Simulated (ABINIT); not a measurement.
# What self-consistency adds to GW gaps

Aim: the change of gap from eigenvalue and quasiparticle self-consistency over a set of crystals.

Gaps and energies not marked as measured are computed: ABINIT 10.8.3, plane waves, norm-conserving files.

## (1) Method

Loops that did not settle are left out of this table. Each loop was run until the gap settled to 0.01 to 0.02 eV. evGW0 updates the levels in G alone, evGW those in G and W, QSGW levels and orbitals. Where a scheme ran at other bands or cutoff, its change from its own G0W0 step is added to the G0W0 column.

One of the inputs, for BaZrSe3 (P1):

```
acell 3*1.0 Angstrom
rprim 
  5.287383000000 -0.000000000000 -0.000000000000
  0.003576000000 5.296392000000 -0.000000000000
  0.007950000000 0.010054000000 5.309462000000
ntypat 3
znucl 56 40 34
natom 5
typat 1 2 3 3 3
xred 
  0.998643000000 0.998478000000 0.998673000000
  0.476578000000 0.490069000000 0.476727000000
  0.488317000000 0.998506000000 0.502693000000
  0.983845000000 0.511636000000 0.518540000000
  0.492614000000 0.501310000000 0.993370000000
pp_dirpath "pseudos"
pseudos "Ba.upf, Zr.upf, Se.upf"
ecut 48
ngkpt 2 2 2
nshiftk 1
shiftk 0 0 0
kptopt 1
chksymbreak 0
istwfk *1
occopt 1
irdwfk 1
optdriver 4
nband 184
gwcalctyp 0
ecutsigx 48
symsigma 1
nkptgw 2
kptgw 
  0.5000000000 0.5000000000 0.5000000000
  0.0000000000 0.0000000000 0.0000000000
bdgw 
  46 49
  46 49
ecuteps 3.9
irdscr 1
ppmodel 1
indata_prefix "in"
outdata_prefix "out"
tmpdata_prefix "tmp"
```

## (2) The crystals

| crystal | space group | atoms | Å³/atom | start | mesh | bands | screening cutoff (eV) |
| --- | --- | --- | --- | --- | --- | --- | --- |
| BaZrSe3 (P1) | P1 | 5 | 29.7 | PBEsol | 2×2×2 | 184 | 106.1 |
| Au2S (Pn-3m) | Pn-3m | 6 | 24.4 | LDA | 2×2×2 | 222 | 130.6 |
| K2NaYF6 (Fm-3m) | Fm-3m | 10 | 17.7 | PBEsol | 2×2×2 | 255 | 130.6 |
| K2S (Fm-3m) | Fm-3m | 3 | 33.6 | PBE | 2×2×2 | 78 | 106.1 |
| CaHClO (P6_3mc) | P6_3mc | 8 | 15.9 | LDA | 3×3×1 | 178 | 130.6 |
| RbCdF3 (Pm-3m) | Pm-3m | 5 | 17.3 | LDA | 2×2×2 | 82 | 106.1 |

## (3) Gaps on the mesh

In eV.

| crystal | start | G0W0 | evGW0 | evGW |
| --- | --- | --- | --- | --- |
| BaZrSe3 (P1) | 0.16 | 0.77 | 0.88 | 1.04 |
| Au2S (Pn-3m) | 1.99 | 2.51 | 2.58 | 2.79 |
| K2NaYF6 (Fm-3m) | 6.16 | 9.54 | 10.05 | 10.89 |
| K2S (Fm-3m) | 2.40 | 3.72 | 3.93 | 4.36 |
| CaHClO (P6_3mc) | 5.07 | 7.73 | 8.09 | 8.71 |
| RbCdF3 (Pm-3m) | 2.92 | 6.33 | 6.79 | 7.75 |

## (4) Differences

| treatment | crystals | mean change from G0W0 (eV) | least | most | mean change (% of the gap) |
| --- | --- | --- | --- | --- | --- |
| evGW0 | 6 | +0.29 | +0.07 | +0.51 | +7 |
| evGW | 6 | +0.82 | +0.27 | +1.43 | +19 |

## (5) Results

```json
{"crystals": "6", "nearest to G0W0": "evGW0, +0.29 eV on average", "farthest from G0W0": "evGW, +0.82 eV on average"}
```

**Reading.** Against G0W0 the mean changes are +0.29 eV (evGW0) and +0.82 eV (evGW). Updating W usually weakens the screening, since the gap it sees is wider. Relative to its gap, BaZrSe3 (P1) responds most to evGW: +0.27 eV on 0.77 eV. For evGW0 the change grows with the gap (correlation 0.92). For evGW the change grows with the gap (correlation 0.89). Vertex terms are left out. For Au2S, BaZrSe3, K2NaYF6 and RbCdF3: the many-body steps are scalar-relativistic: spin-orbit coupling is not in them. In the updated screening the q = 0 part is built from Kohn-Sham bands under a rigid shift, the other q from the quasiparticle levels. For Au2S and RbCdF3: a d shell, filled or nearly so, lies near the gap. One-shot GW converges very slowly in bands there, not always from below, and on a semilocal start the gap tends to come out low; starts rich in exact exchange can overshoot instead. For RbCdF3: this is the ideal cubic cell; many perovskites, halides above all, are cubic only on average, and local tilts or off-centring can widen the gap.

Measured cost of this study's runs, whether or not they are used above (ABINIT), on shared hosts:

| run | level | formula | atoms | k-mesh | cutoff | bands | screening cutoff | frequencies | hardware | runs | wall time |
| --- | --- | --- | --- | --- | --- | --- | --- | --- | --- | --- | --- |
| SCF | LDA | RbCdF3 | 5 | 6×6×6 | 47 Ha | – | – | – | 8 MPI ranks of Arm Neoverse V1 | 1 | 60 s |
| bands | LDA | RbCdF3 | 5 | – | 47 Ha | – | – | – | 8 MPI ranks of Arm Neoverse V1 | 1 | 85 s |
| states at fixed density | LDA | RbCdF3 | 5 | 2×2×2 | 47 Ha | 90 | – | – | 8 MPI ranks of Arm Neoverse V1 | 1 | 39 s |
| screening | LDA | RbCdF3 | 5 | 2×2×2 | 47 Ha | 82 | 3.9 Ha | plasmon pole | 8 MPI ranks of Arm Neoverse V1 | 1 | 12 s |
| G0W0 self-energy | LDA | RbCdF3 | 5 | 2×2×2 | 47 Ha | 82 | 3.9 Ha | plasmon pole | 8 MPI ranks of Arm Neoverse V1 | 1 | 5.7 s |
| evGW0 self-energy, one cycle | LDA | RbCdF3 | 5 | 2×2×2 | 47 Ha | 82 | 3.9 Ha | plasmon pole | 8 MPI ranks of Arm Neoverse V1 | 3 | 24 to 25 s each |
| screening, one cycle | LDA | RbCdF3 | 5 | 2×2×2 | 47 Ha | 82 | 3.9 Ha | plasmon pole | 8 MPI ranks of Arm Neoverse V1 | 8 | 6.4 to 9.3 s each |
| evGW self-energy, one cycle | LDA | RbCdF3 | 5 | 2×2×2 | 47 Ha | 82 | 3.9 Ha | plasmon pole | 8 MPI ranks of Arm Neoverse V1 | 4 | 24 s each |
| SCF | LDA | CaHClO | 8 | 6×6×2 | 36 Ha | – | – | – | 8 MPI ranks of Arm Neoverse V2 | 1 | 55 s |
| states at fixed density | LDA | CaHClO | 8 | 3×3×1 | 36 Ha | 194 | – | – | 3 MPI ranks × 2 threads of Arm Neoverse V2 | 1 | 82 s |
| screening | LDA | CaHClO | 8 | 3×3×1 | 36 Ha | 178 | 4.8 Ha | plasmon pole | 8 MPI ranks of Arm Neoverse V2 | 1 | 33 s |
| G0W0 self-energy | LDA | CaHClO | 8 | 3×3×1 | 36 Ha | 178 | 4.8 Ha | plasmon pole | 8 MPI ranks of Arm Neoverse V2 | 1 | 6.8 s |
| evGW0 self-energy, one cycle | LDA | CaHClO | 8 | 3×3×1 | 36 Ha | 178 | 4.8 Ha | plasmon pole | 8 MPI ranks of Arm Neoverse V2 | 4 | 56 to 60 s each |
| screening, one cycle | LDA | CaHClO | 8 | 3×3×1 | 36 Ha | 178 | 4.8 Ha | plasmon pole | 8 MPI ranks of Arm Neoverse V2 | 6 | 9.5 to 24 s each |
| evGW self-energy, one cycle | LDA | CaHClO | 8 | 3×3×1 | 36 Ha | 178 | 4.8 Ha | plasmon pole | 8 MPI ranks of Arm Neoverse V2 | 3 | 48 to 56 s each |
| SCF | PBE | K2S | 3 | 6×6×6 | 33 Ha | – | – | – | 4 MPI ranks of Arm Neoverse V1 | 1 | 24 s |
| bands | PBE | K2S | 3 | – | 33 Ha | – | – | – | 4 MPI ranks of Arm Neoverse V1 | 1 | 60 s |
| states at fixed density | PBE | K2S | 3 | 2×2×2 | 33 Ha | 84 | – | – | 4 MPI ranks of Arm Neoverse V1 | 1 | 18 s |
| screening | PBE | K2S | 3 | 2×2×2 | 33 Ha | 78 | 3.9 Ha | plasmon pole | 4 MPI ranks of Arm Neoverse V1 | 1 | 6.5 s |
| G0W0 self-energy | PBE | K2S | 3 | 2×2×2 | 33 Ha | 78 | 3.9 Ha | plasmon pole | 4 MPI ranks of Arm Neoverse V1 | 1 | 5.8 s |
| evGW0 self-energy, one cycle | PBE | K2S | 3 | 2×2×2 | 33 Ha | 78 | 3.9 Ha | plasmon pole | 4 MPI ranks of Arm Neoverse V1 | 3 | 12 s each |
| screening, one cycle | PBE | K2S | 3 | 2×2×2 | 33 Ha | 78 | 3.9 Ha | plasmon pole | 4 MPI ranks of Arm Neoverse V1 | 6 | 4.2 to 5 s each |
| evGW self-energy, one cycle | PBE | K2S | 3 | 2×2×2 | 33 Ha | 78 | 3.9 Ha | plasmon pole | 4 MPI ranks of Arm Neoverse V1 | 3 | 12 s each |
| SCF | PBEsol | K2NaYF6 | 10 | 4×4×4 | 38 Ha | – | – | – | 4 MPI ranks of Arm Neoverse V2 | 1 | 96 s |
| states at fixed density | PBEsol | K2NaYF6 | 10 | 2×2×2 | 38 Ha | 279 | – | – | 3 MPI ranks of Arm Neoverse V2 | 1 | 3.4 min |
| screening | PBEsol | K2NaYF6 | 10 | 2×2×2 | 38 Ha | 255 | 4.8 Ha | plasmon pole | 4 MPI ranks of Arm Neoverse V2 | 1 | 2.2 min |
| G0W0 self-energy | PBEsol | K2NaYF6 | 10 | 2×2×2 | 38 Ha | 255 | 4.8 Ha | plasmon pole | 4 MPI ranks of Arm Neoverse V2 | 1 | 25 s |
| evGW0 self-energy, one cycle | PBEsol | K2NaYF6 | 10 | 2×2×2 | 38 Ha | 255 | 4.8 Ha | plasmon pole | 4 MPI ranks of Arm Neoverse V2 | 3 | 5.6 min each |
| screening, one cycle | PBEsol | K2NaYF6 | 10 | 2×2×2 | 38 Ha | 255 | 4.8 Ha | plasmon pole | 4 MPI ranks of Arm Neoverse V2 | 6 | 32 to 94 s each |
| evGW self-energy, one cycle | PBEsol | K2NaYF6 | 10 | 2×2×2 | 38 Ha | 255 | 4.8 Ha | plasmon pole | 4 MPI ranks of Arm Neoverse V2 | 3 | 5.6 min each |
| SCF | LDA | Au2S | 6 | 4×4×4 | 28 Ha | – | – | – | 8 MPI ranks of Intel Xeon Platinum 8488C (Sapphire Rapids) | 1 | 29 s |
| bands | LDA | Au2S | 6 | – | 28 Ha | – | – | – | 8 MPI ranks of Intel Xeon Platinum 8488C (Sapphire Rapids) | 1 | 49 s |
| states at fixed density | LDA | Au2S | 6 | 2×2×2 | 28 Ha | 244 | – | – | 4 MPI ranks × 2 threads of Intel Xeon Platinum 8488C (Sapphire Rapids) | 1 | 61 s |
| screening | LDA | Au2S | 6 | 2×2×2 | 28 Ha | 222 | 4.8 Ha | plasmon pole | 8 MPI ranks of Intel Xeon Platinum 8488C (Sapphire Rapids) | 1 | 47 s |
| G0W0 self-energy | LDA | Au2S | 6 | 2×2×2 | 28 Ha | 222 | 4.8 Ha | plasmon pole | 8 MPI ranks of Intel Xeon Platinum 8488C (Sapphire Rapids) | 1 | 7.1 s |
| evGW0 self-energy, one cycle | LDA | Au2S | 6 | 2×2×2 | 28 Ha | 222 | 4.8 Ha | plasmon pole | 8 MPI ranks of Intel Xeon Platinum 8488C (Sapphire Rapids) | 3 | 3.2 to 3.3 min each |
| screening, one cycle | LDA | Au2S | 6 | 2×2×2 | 28 Ha | 222 | 4.8 Ha | plasmon pole | 8 MPI ranks of Intel Xeon Platinum 8488C (Sapphire Rapids) | 6 | 14 to 35 s each |
| evGW self-energy, one cycle | LDA | Au2S | 6 | 2×2×2 | 28 Ha | 222 | 4.8 Ha | plasmon pole | 8 MPI ranks of Intel Xeon Platinum 8488C (Sapphire Rapids) | 3 | 3.2 min each |
| SCF | PBEsol | BaZrSe3 | 5 | 4×4×4 | 48 Ha | – | – | – | 8 MPI ranks of Arm Neoverse N1 | 1 | 6.2 min |
| bands | PBEsol | BaZrSe3 | 5 | – | 48 Ha | – | – | – | 8 MPI ranks of Arm Neoverse N1 | 1 | 2.7 min |
| states at fixed density | PBEsol | BaZrSe3 | 5 | 2×2×2 | 48 Ha | 202 | – | – | 8 MPI ranks of Arm Neoverse N1 | 1 | 4.5 min |
| screening | PBEsol | BaZrSe3 | 5 | 2×2×2 | 48 Ha | 184 | 3.9 Ha | plasmon pole | 8 MPI ranks of Arm Neoverse N1 | 1 | 4.6 min |
| G0W0 self-energy | PBEsol | BaZrSe3 | 5 | 2×2×2 | 48 Ha | 184 | 3.9 Ha | plasmon pole | 8 MPI ranks of Arm Neoverse N1 | 1 | 30 s |
| evGW0 self-energy, one cycle | PBEsol | BaZrSe3 | 5 | 2×2×2 | 48 Ha | 184 | 3.9 Ha | plasmon pole | 8 MPI ranks of Arm Neoverse N1 | 3 | 4.7 to 4.9 min each |
| screening, one cycle | PBEsol | BaZrSe3 | 5 | 2×2×2 | 48 Ha | 184 | 3.9 Ha | plasmon pole | 8 MPI ranks of Arm Neoverse N1 | 6 | 1.8 to 2.7 min each |
| evGW self-energy, one cycle | PBEsol | BaZrSe3 | 5 | 2×2×2 | 48 Ha | 184 | 3.9 Ha | plasmon pole | 8 MPI ranks of Arm Neoverse N1 | 3 | 4.6 to 4.8 min each |

Each time is that of one step. Some steps read the files of earlier runs, which need not all be listed here.

[Logs are printed without paths, hosts, clocks, repeated set-up lines and the standing remarks that a program may print on its own settings, such as how far it seeks lower states.]

[Left out beforehand: crystals with runaway screening, known faults of the files or negative or very small gaps, and measured values struck by readers.]

[Hosts, paths, dates, database ids (printed as entryN), source tags and the programs' standing remarks are cut or masked in the printed files.]
